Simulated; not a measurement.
**The substitutional impurity C_O in MgO (Fm-3m) at charge 0**

How does the lattice of MgO (Fm-3m) respond to C_O at charge 0, and which states lie at the filling edge? The model is a cell of 54 host atoms with 1 O taken out and 1 C put in.

Program: an electronic-structure code. Level of theory: plane-wave PAW DFT, r2SCAN; relaxation and single points of a defect supercell. Results are calculated unless marked as measured.

Report form: the programs' logs are mostly left out.

### Step 1. Set-up

The cell holds 54 atoms: 27 Mg, 26 O and 1 C. Its edges and angles: a = 8.925 Å, b = 8.925 Å, c = 8.925 Å, α = 60.0°, β = 60.0°, γ = 60.0°. It derives from MgO (space group Fm-3m). Nearest the centre at fractional (0.500, 0.500, 0.500): C28 at 0.00 Å, Mg51 at 2.10 Å, Mg47 at 2.10 Å, Mg35 at 2.10 Å, Mg45 at 2.10 Å, Mg29 at 2.10 Å, Mg33 at 2.10 Å, O30 at 2.98 Å.

Structure file:

```xyz
54
Lattice="0.0000 6.3112 6.3112 6.3112 0.0000 6.3112 6.3112 6.3112 0.0000" Properties=species:S:1:pos:R:3 pbc="T T T"
Mg    0.0000    0.0000    0.0000
O     2.1037    2.1037    2.1037
Mg    2.1037    2.1037    0.0000
O     4.2075    4.2075    2.1037
Mg    4.2075    4.2075    0.0000
O     6.3112    6.3112    2.1037
Mg    2.1037    0.0000    2.1037
O     4.2075    2.1037    4.2075
Mg    4.2075    2.1037    2.1037
O     6.3112    4.2075    4.2075
Mg    6.3112    4.2075    2.1037
O     8.4150    6.3112    4.2075
Mg    4.2075    0.0000    4.2075
O     6.3112    2.1037    6.3112
Mg    6.3112    2.1037    4.2075
O     8.4150    4.2075    6.3112
Mg    8.4150    4.2075    4.2075
O    10.5187    6.3112    6.3112
Mg    0.0000    2.1037    2.1037
O     2.1037    4.2075    4.2075
Mg    2.1037    4.2075    2.1037
O     4.2075    6.3112    4.2075
Mg    4.2075    6.3112    2.1037
O     6.3112    8.4150    4.2075
Mg    2.1037    2.1037    4.2075
O     4.2075    4.2075    6.3112
Mg    4.2075    4.2075    4.2075
C     6.3112    6.3112    6.3112
Mg    6.3112    6.3112    4.2075
O     8.4150    8.4150    6.3112
Mg    4.2075    2.1037    6.3112
O     6.3112    4.2075    8.4150
Mg    6.3112    4.2075    6.3112
O     8.4150    6.3112    8.4150
Mg    8.4150    6.3112    6.3112
O    10.5187    8.4150    8.4150
Mg    0.0000    4.2075    4.2075
O     2.1037    6.3112    6.3112
Mg    2.1037    6.3112    4.2075
O     4.2075    8.4150    6.3112
Mg    4.2075    8.4150    4.2075
O     6.3112   10.5187    6.3112
Mg    2.1037    4.2075    6.3112
O     4.2075    6.3112    8.4150
Mg    4.2075    6.3112    6.3112
O     6.3112    8.4150    8.4150
Mg    6.3112    8.4150    6.3112
O     8.4150   10.5187    8.4150
Mg    4.2075    4.2075    8.4150
O     6.3112    6.3112   10.5187
Mg    6.3112    6.3112    8.4150
O     8.4150    8.4150   10.5187
Mg    8.4150    8.4150    8.4150
O    10.5187   10.5187   10.5187
```

The host's dielectric constants go in as inputs: 3.24 for the electrons alone, 10.37 with the ions, from a response run on this crystal (DFPT, PBEsol) at that run's own cell.

The cell's shortest repeat is 8.9 Å.

### Step 2. Relaxing the atoms, r2SCAN

Each atom starts 0.05 Å or so off its site in a random direction: a symmetric start keeps its symmetry, and would miss off-centre moves and Jahn–Teller distortions. Forces are taken at one point at (¼, ¼, ¼).

q0.relax/input.yaml

```yaml
crystal:
  lattice:
    - [0.0, 2.10374764, 2.10374764]
    - [2.10374764, 0.0, 2.10374764]
    - [2.10374764, 2.10374764, 0.0]
  atoms:
    - { symbol: Mg, position: [0.0, 0.0, 0.0] }
    - { symbol: O, position: [0.5, 0.5, 0.5] }
  supercell: [3, 3, 3]
  defects: [{ substitution: { at: 27, symbol: C } }]
basis:
  ecutwfc: 500
  xc_grid: 2
hamiltonian:
  xc: r2scan
  pseudopotentials: { kind: paw, paw: { folder: soft_1 } }
kpoints:
  mp_grid: { grid: [1, 1, 1], shift: [0.25, 0.25, 0.25] }
scf:
  occupations: { method: fixed }
  max_iter: 80
output:
  forces: true
  charged_corrections: { epsilon: 3.24, static_epsilon: 10.37 }
relax:
  f_tol: 0.02
  max_steps: 80
  random_displacement: { amplitude: 0.05, seed: 6731 }
checkpoint:
  write: "../q0.relax.run"
  compress: false
  write_wavefunctions: true
  write_every: 100000
```

The run is started by

```bash
$ dft run input.yaml --threads 4 --pin off --max-ram 15073MiB --backend cpu --events-out ev --progress --plain --runs-dir out
```

Run time: 70 s. Hardware: 4 threads of Arm Neoverse V1, shared host; peak memory 1.3 GiB.

Residual by cycle:

cycle, log10 residual and a bar from the least value:
```
        1        1.7 ##############################
        8        0.2 #######
       15       -0.2 #
       23       -0.1 ###
       30       -0.3 #
       37       -0.1 ####
       44       -0.2 ##
       51       -0.1 ###
       58       -0.3 
       66       -0.3 
       73        0.0 #####
       80       -0.3
```

After 80 cycles the residual stands at 0.50, against 0.96 at cycle 41 and a least value of 0.37. The cap of 80 cycles in the input ended the loop.

The program's message: “Error: did not converge after 80 iterations: dr2 = 5.01e-1 (threshold 1.00e-5), under the density mixer `msr1`, which `scf.mixing.algorithm: auto` chose by the deck's other keys (type `scf.mixing.algo …”

### Step 3. Geometry

Random displacements of about 0.05 Å break the site symmetry at the start, so that the relaxation can reach a distorted minimum if there is one. Forces are taken at one point at (¼, ¼, ¼).

Run again with a Fermi–Dirac width of 0.01 eV in place of fixed occupations.

q0.relax_smeared/input.yaml, as its differences from q0.relax/input.yaml of step 2:

```diff
@@ -19,3 +19,3 @@
 scf:
-  occupations: { method: fixed }
+  occupations: { method: fermi_dirac, width: 0.01 }
   max_iter: 80
@@ -29,3 +29,3 @@
 checkpoint:
-  write: "../q0.relax.run"
+  write: "../q0.relax_smeared.run"
   compress: false
```

Elapsed: 2.4 min, on 4 threads; peak memory 1.5 GiB.

Relaxation path:

```tsv
step	energy less that of the first step (eV)	largest force component (eV/Å)
1	0.0000	1.8913
2	-0.6799	0.8436
3	0.2276	1.1972
4	-1.0098	0.1521
5	-0.9975	0.1820
6	-1.0263	0.0427
7	-1.0277	0.0152
```

Relaxation steps 3, 5 were tried and not accepted.

The atoms that moved most (Å, from the sites as typed, ahead of the random displacement, the mean shift of all atoms taken out):

```tsv
atom	dx	dy	dz	length
Mg47	0.034	0.058	0.034	0.075
Mg33	-0.033	-0.057	-0.034	0.074
Mg51	0.027	0.034	0.058	0.072
Mg45	-0.056	-0.035	-0.028	0.071
Mg35	0.056	0.034	0.027	0.071
Mg29	-0.027	-0.033	-0.056	0.071
O26	-0.035	-0.035	-0.006	0.050
O46	0.006	0.035	0.034	0.049
```

The largest force component ends at 0.0152 eV/Å, within the tolerance of 0.02 eV/Å. The energy fell by 1.03 eV, counted from the randomly displaced start.

Neighbours of C28 at the end:

```tsv
atom	distance (Å)
Mg45	2.160
Mg35	2.160
Mg29	2.161
Mg33	2.161
Mg51	2.161
Mg47	2.162
O32	2.980
O16	2.980
O40	2.981
O24	2.981
O44	2.986
O12	2.986
O34	3.020
O22	3.021
O10	3.023
O46	3.024
```

### Step 4. Single point on the relaxed structure

Defect states can disperse in a cell of this size, so the energy is taken again at a 2×2×2 shifted mesh, on the relaxed structure. This run also reports how far each state near the gap is spread.

The sampling is now a 2×2×2 shifted mesh.

q0.point/input.yaml

```yaml
crystal:
  checkpoint: "../q0.relax_smeared.run"
  host: checkpoint
basis:
  ecutwfc: 500
  xc_grid: 2
hamiltonian:
  xc: r2scan
  pseudopotentials: { kind: paw, paw: { folder: soft_1 } }
kpoints:
  mp_grid: { grid: [2, 2, 2], shift: [0.5, 0.5, 0.5] }
scf:
  occupations: { method: fermi_dirac, width: 0.01 }
  max_iter: 80
output:
  forces: true
  eigenvalues: true
  charged_corrections:
    epsilon: 3.24
    static_epsilon: 10.37
    defect_position: [0.5, 0.5, 0.5]
  eigenstates: { localisation: true }
  populations: true
  band_densities: [{ bands: [v1, v1] }, { bands: [c1, c1] }]
  write_density: true
  write_potential: true
  volumetric_format: npy
checkpoint:
  read: "../q0.relax_smeared.run"
  write: "../q0.point.run"
  compress: false
  write_wavefunctions: false
  write_every: 100000
```

It took 82 s on 4 threads; peak memory 3.4 GiB; 5.2 min of CPU time.

Under r2SCAN at a 2×2×2 shifted mesh the largest force component on this structure is 0.05 eV/Å.

From eigenstates.tsv, first k-point; energies on the run's zero. The participation number counts the atoms that a state is spread over, of 54; bands count from 0.

```tsv
spin	band	energy (eV)	occupation	participation	largest share on	share
both	208	7.199	2.00	29.5	O2	0.05
both	209	7.277	2.00	24.3	O2	0.07
both	210	7.278	2.00	24.1	O2	0.07
both	211	7.530	2.00	26.9	O8	0.05
both	212	7.532	2.00	26.8	O4	0.05
both	213	9.380	1.99	2.7	C28	0.60
both	214	9.510	0.00	2.8	C28	0.59
both	215	9.517	0.00	2.8	C28	0.59
both	216	13.984	0.00	52.8	O14	0.02
both	217	15.856	0.00	52.6	O2	0.02
both	218	16.465	0.00	50.9	O2	0.03
```

Löwdin populations of the atoms near the centre, and their excess over far atoms of the same element, which can also hold differences between inequivalent host sites (the log counts sites from 0):

```tsv
atom	distance from the centre (Å)	electrons	excess
C28	0.01	5.644	-
Mg51	2.15	8.446	0.010
Mg33	2.16	8.445	0.010
Mg45	2.16	8.446	0.010
Mg35	2.16	8.445	0.010
Mg47	2.17	8.445	0.010
Mg29	2.17	8.446	0.010
O32	2.97	7.392	-0.033
```

Electrostatic potential energy in the ac plane at fractional y = 0.500, through the centre, with atoms of O and C within 0.45 Å of it. With pseudopotentials it is smooth inside the atoms' cores, unlike the true potential.

Values in eV, 13 rows by 16 columns, each cell a mean:
```
 11   9   8  10   9  10  10   6  10  10  10  11   8   9  10   9
 11  -5 -25  -7  10  10   6 -23 -18   7  10  11 -15 -22   1  11
 10   7 -17 -22   6  11  10  -6 -23  -4  11  10   1 -22 -16  10
 10   9  10   8  11  11  10  11   9  10  11   9  10   9   8  11
 11  10  11  11  10  11  10  10  11  10  10  11  10  11  10  10
 11  -2 -12   4  11  11   5 -16  -5  10  11  11  -7 -11   6  10
 11   0 -27 -21   9  11   9 -20 -30  -4  11  11  -4 -28 -17  10
 10  10   4  -2   9  10  11   9  -3   2  11  10  10   3  -1  10
 10  10  11  11  10  10  10  11  11  11  11  11  11  11  10  10
 11   5   0   9  10  10   9   1   8  11  10  11   2   2  10   9
 11  -3 -28 -17   9  11   6 -24 -24   4  11  11 -14 -29  -7  11
 10  10  -5 -14   7  10  10   0 -17  -2  11  10   7 -11 -10  10
 10  10  11  11  11  10  10  11  11  10  11  10  10  11  10  11
```
Columns run along a (8.9 Å; values clipped at the 3rd and 97th percentile), rows up along c (8.9 Å). Atoms in or near the plane, at fractional coordinates: O at (0.17, 0.17), O at (0.16, 0.50), O at (0.17, 0.84), O at (0.50, 0.16), C at (0.50, 0.50), O at (0.50, 0.84), O at (0.83, 0.17), O at (0.84, 0.50), O at (0.83, 0.84).

Valence density in the ac plane at fractional y = 0.500, through the centre, with atoms of O and C within 0.45 Å of it. It is the smooth field of the valence electrons, not physical close to the nuclei.

Ten even steps from '_' (0.1 e/Å³) to '@' (7.3 e/Å³), each cell a mean:
```
__________________________________________________
____......__________......____________....________
____::++==..________..==**--________..--++--..____
____::##@@++..______..++@@##::________--%%%%--____
______--##++::________::++##--________..++##==..__
________::::..__________..::..__________..::::..__
__________________________________________________
__________________________________________________
__________________________________________________
____....______________..______________....________
____::++==..________........__________--++==..____
____::##@@==..______....::::..________::%%@@==____
____..==%%++..________..::::..________..==##++..__
______..::::..__________......__________..::::..__
__________________________________________________
__________________________________________________
__________________________________________________
____....______________....____________....________
____::++==..________..====::__________--++--..____
____::##@@==..______..++@@**..________--%%%%--____
______--##**::________::####--________..++%%==..__
________::::..__________::--::__________..::::..__
__________________________________________________
__________________________________________________
```
Columns run along a (8.9 Å), rows up along c (8.9 Å). Atoms in or near the plane, at fractional coordinates: O at (0.17, 0.17), O at (0.16, 0.50), O at (0.17, 0.84), O at (0.50, 0.16), C at (0.50, 0.50), O at (0.50, 0.84), O at (0.83, 0.17), O at (0.84, 0.50), O at (0.83, 0.84).

From the caveats of place-levels on the r2SCAN run of this state at a 2×2×2 shifted mesh, each cut to its opening words:

- charge 0: its alignment with the host at atomic sites is doubtful: the cell is too small to show whether the defect's potential has decayed: take a larger one

### Step 5. What came out

| Quantity | Value |
| --- | --- |
| charge | 0 |
| total moment | none, the run has no spin polarisation |
| energy over the lowest state of this charge, uncorrected | 1.13 eV |
| energy gained in the first finished relaxation of this state as set up | 1.03 eV, from the randomly displaced start |
| largest displacement from the ideal sites | 0.07 Å |
| neighbours of C28 | Mg 2.16, Mg 2.16, Mg 2.16, Mg 2.16, Mg 2.16, Mg 2.16 Å |
| move of C28 off its site | 0.00 Å |
| states at the filling edge | filled in part |

What this shows: At charge 0 the cell relaxes by 1.03 eV from its start (a figure that depends in part on that start) in its first finished relaxation; after the last one (r2SCAN) atoms stand up to 0.07 Å from the ideal sites. place-levels (r2SCAN) holds charge 0 at 2 μB (lowest) and 0 μB (1.13 eV over the lowest), and puts (+1/0) at 1.80 eV and (0/−1) at 3.06 eV above the valence top, with a gap of 5.68 eV. Another run of this charge, with another spin or start, lies 1.13 eV lower under r2SCAN at a 2×2×2 shifted mesh, so this is not the ground state. The energy fell by 1.028 eV from the randomly displaced start; against the sites as typed, Mg47 ends farthest off, by 0.07 Å, once the mean shift is taken out. Under r2SCAN at a 2×2×2 shifted mesh, some levels at the filling edge are filled in part, under a smearing of 0.01 eV. Fixed occupations did not converge here, and a width of 0.01 eV did. Limits: the images are only 8.9 Å apart; r2SCAN makes the gap too small and tends to spread out bound carriers.

[Logs are printed without paths, hosts, clocks, repeated set-up lines and the standing remarks that a program may print on its own settings, such as how far it seeks lower states.]

[Hosts, paths, dates, database ids (printed as entryN), source tags and the programs' standing remarks are cut or masked in the printed files.]

[A defect's name tells the site on which it was built; relaxed atoms can leave that site.]

[For some hosts the program warned that the k-mesh of the response run may be too coarse for force constants and the static dielectric constant; such warnings are not shown here.]
